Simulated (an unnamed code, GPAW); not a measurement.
# CdCl2 (model structure): what the settings do to the optical spectrum, part 2 of 2

Aim: to see which settings the spectrum of CdCl2 (model structure) depends on. The cell was made here by substitution or stacking, whether or not such a phase is known. The cell is first relaxed with the unnamed code.

GPAW 26.7.0; DFT, PBE, plane-wave PAW (GPAW data sets), scalar-relativistic, RPA, optical limit.

So far. Step 3 (Ground state): There is a gap, 3.64 eV on this mesh (points off the mesh can give less), so no carriers' term is needed. Step 6 (Scissors of 1 eV): The static polarisability goes from 0.803 to 0.715 Å and the strongest peak goes from 8.18 to 9.19 eV.

## (8) Fewer bands (continued)

The runs together. Absorbance of the free sheet against photon energy; read off at these points:

```
photon energy (eV)  base run (%)  fewer bands (%)
              0.00             0                0
              0.50        5.6e-4           5.6e-4
              1.00       0.00237          0.00237
              1.50       0.00592          0.00592
              2.00        0.0124           0.0124
              2.50        0.0253           0.0252
              3.00        0.0585           0.0580
              3.50         0.291            0.288
              4.00          1.41             1.39
              4.50          1.64             1.63
              5.00          2.47             2.42
              5.42          4.60             4.54
              5.50          4.43             4.40
              6.00          2.36             2.34
              6.50          2.37             2.34
              7.00          3.49                -
              7.50          3.15                -
              8.00          5.61                -
              8.21          6.53                -
              8.50          4.48                -
              8.77          5.13                -
              9.00          5.00                -
              9.50          4.36                -
             10.00          5.26                -
             10.50          5.48                -
             11.00          6.49                -
             11.50          5.33                -
             12.00          4.19                -
             12.50          4.60                -
             12.83          5.15                -
             13.00          4.90                -
             13.50          4.30                -
             14.00          3.95                -
             14.50          3.15                -
             15.00          3.44                -
             15.50          3.94                -
             16.00          3.46                -
             16.50          3.30                -
             17.00          3.18                -
             17.50          3.09                -
             18.00          3.06                -
```

The static polarisability goes from 0.803 to 0.774 Å.

## (9) Broadening, 0.5 eV

The broadening is typed; it stands in for lifetimes and for the finite mesh, and it sets peak heights.

df.py

```python
from gpaw.response.df import DielectricFunction

df = DielectricFunction('full.gpw', frequencies={'type': 'nonlinear', 'domega0': 0.03, 'omega2': 8},
                        ecut=30,
                        eta=0.5,
                        nbands=59,
                        truncation='2D',
                        txt='df.txt')
for direction in ['x']:
    df.get_polarizability(xc='RPA', direction=direction, filename=f'df_{direction}.csv')
```

The run is started by

```
$ OMP_NUM_THREADS=1 python df.py
```

Numbers from this step:

| Quantity | Value |
| --- | --- |
| static polarisability along x | 0.7994 Å |
| strongest absorbance peak | 10.96 eV |
| peak absorbance | 5.400 % |

The absorbance of the free sheet has structure finer than the step of the table below, so its rows give means over 0.5 eV, whole bins alone (the curve runs from 0 to 18.2 eV). Peaks (eV: height): base run 5.42: 4.60, 6.99: 3.56, 8.21: 6.54, 10.95: 6.49, 12.83: 5.15, 15.63: 4.08; broadening, 0.5 eV 10.95: 5.40.

The runs together. Absorbance of the free sheet against photon energy; means over each step:

```
photon energy (eV)  base run (%)  broadening, 0.5 eV (%)
               0.5        6.1e-4                 0.00299
               1.0       0.00244                  0.0119
               1.5       0.00604                  0.0294
               2.0        0.0127                  0.0609
               2.5        0.0261                   0.121
               3.0        0.0626                   0.256
               3.5         0.436                   0.597
               4.0          1.36                    1.13
               4.5          1.73                    1.65
               5.0          2.60                    2.31
               5.5          3.92                    2.81
               6.0          2.58                    2.68
               6.5          2.42                    2.67
               7.0          3.05                    2.97
               7.5          3.17                    3.48
               8.0          5.52                    4.33
               8.5          5.02                    4.60
               9.0          4.83                    4.53
               9.5          4.32                    4.53
              10.0          5.21                    4.87
              10.5          5.63                    5.22
              11.0          6.29                    5.37
              11.5          5.25                    4.99
              12.0          4.14                    4.53
              12.5          4.61                    4.52
              13.0          4.95                    4.52
              13.5          4.34                    4.26
              14.0          3.93                    3.90
              14.5          3.10                    3.56
              15.0          3.37                    3.53
              15.5          3.86                    3.63
              16.0          3.50                    3.52
              16.5          3.22                    3.36
              17.0          3.15                    3.28
              17.5          3.11                    3.25
```

The static polarisability goes from 0.803 to 0.799 Å and the strongest peak, at 8.18 eV before, now lies at 11.0 eV (another peak of like height takes the lead).

## (10) Runs side by side

Missteps, static runs and runs along another axis are left out of this table.

The runs compared:

```
no.                       run  static polarisability along x (Å)
  1  dielectric function, RPA                             0.8035
  2          scissors of 1 eV                             0.7152
  3               fewer bands                             0.7739
  4        broadening, 0.5 eV                             0.7994
```

## (11) Outcome

* static polarisability along x: 0.803 Å
* strongest absorbance peak: 8.18 eV
* peak absorbance: 6.57 %

The static polarisability, missteps apart, moves most in “scissors of 1 eV” (-11 %) and “fewer bands” (-4 %). It changes by under 1 % in “broadening, 0.5 eV”. In the base run the highest peak of the absorbance is 6.6 % of normally incident light, at 8.18 eV (E ∥ x, up to 18 eV). Across the runs of step 10 the static polarisability along x runs from 0.715 Å (scissors of 1 eV) to 0.803 Å (dielectric function, RPA). Excitons and phonon-assisted transitions are missing; PBE gaps are as a rule too small, which pulls the onset down and the polarisability up. The sum runs over mesh points, so small or evenly spaced maxima can still be ripples of the mesh. The curves end at 18 eV, about where the summed bands run out. GPAW gives the polarisability directly, with the Coulomb interaction cut off across the sheet. In this version of GPAW the matrix elements of the optical limit are incomplete, which can lower ε − 1 by up to a tenth where first-row anions or d states rule, and shift it by more in d metals.

[Machine, clock and banner lines and Python warnings are left out of the logs.]

[Logs are printed without paths, hosts, clocks, repeated set-up lines and the standing remarks that a program may print on its own settings, such as how far it seeks lower states.]

[Hosts, paths, dates, database ids (printed as entryN), source tags and the programs' standing remarks are cut or masked in the printed files.]
